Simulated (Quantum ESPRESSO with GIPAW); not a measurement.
# From a shielding tensor to span, skew and asymmetry: 13C in CSO

A GIPAW calculation (PBEsol, plane-wave PAW, Quantum ESPRESSO with GIPAW in a patched development version; no macroscopic shape term) gives this shielding tensor, in ppm and Cartesian axes, for one C site of CSO (atom 3; COS; site symmetry m):

```
     99.95        0.00      195.00
      0.00     -120.13        0.00
    195.26        0.00       52.76
```

The cell is the Cm form of a database entry, atoms relaxed, static and at 0 K.

To turn shieldings into shifts, lines fitted to measured solids are used. 13C: δ = (162.2 − σ), zero at TMS, fitted to 5 measured values, from C, Li2CO3, MgCO3, Na2CO3 and SiC, with a scatter of 0.85 ppm r.m.s., on σ without the shape term. Kinds of site that fitted badly were split off after the misses were seen, so the scatter is that of the points kept.

**Task.** Find the isotropic shielding, the principal values, span and skew, and the reduced anisotropy and asymmetry, and turn them into shifts.

1. The isotropic value is a third of the trace: (99.95 − 120.13 + 52.76) / 3 = 10.9 ppm.

2. Line positions depend to first order on the symmetric part alone, (σ + σᵀ)/2. The antisymmetric part, at most 0.1 ppm here, drops out. Less the isotropic value, the symmetric part is

```
     89.09        0.00      195.13
      0.00     -130.99        0.00
    195.13        0.00       41.90
```

3. For this traceless matrix D, let p = tr(D²)/6 = 17167 and q = det(D)/2 = 2249285. With φ = arccos(q / p^(3/2)) / 3 = 0.01°, the eigenvalues are 2√p cos(φ + 120°·m): 262.0, -131.0 and -131.1. So σ11 = -120.2, σ22 = -120.1 and σ33 = 272.9 ppm.

4. Span Ω = σ33 − σ11 = 393.1 ppm. Skew κ = 3(σ_iso − σ22)/Ω = 1.00.

5. In the Haeberlen order, zz is the value farthest from σ_iso (272.9), yy the nearest (-120.1). The reduced anisotropy is σ_zz − σ_iso = 262.0 ppm and η = (σ_yy − σ_xx)/(σ_zz − σ_iso) = 0.00.

6. On the shift scale δ = (162.2 − σ): δ_iso = 151.4 ppm, δ11 = 282.4, δ22 = 282.4, δ33 = -110.7 ppm. From the shielding alone, a static powder pattern of a rigid site has its edges at δ11 and δ33 and its peak at δ22. The line's scatter, 0.85 ppm, is the least error to expect on δ_iso.

Wall times in the study that this comes from, which may hold more runs than are used here (PBEsol, CSO, 3 atoms, k-mesh 4×4×4, cutoff 55 Ry), all on 4 MPI ranks of AMD EPYC 9R45 (Zen 5), shared host:

| program | run | wall time |
| --- | --- | --- |
| Quantum ESPRESSO | SCF | 19 s |
| Quantum ESPRESSO's gipaw.x | NMR shieldings | 38 s |

Each time is that of one step. Some steps read the files of earlier runs, which need not all be listed here.

[Banner, clock, file and message-heading lines were taken out of the pw.x and gipaw.x logs.]

[Logs are printed without paths, hosts, clocks, repeated set-up lines and the standing remarks that a program may print on its own settings, such as how far it seeks lower states.]

[Hosts, paths, dates, database ids (printed as entryN), source tags and the programs' standing remarks are cut or masked in the printed files.]

[This study's Quantum ESPRESSO runs used a patched development version (8.0dev).]
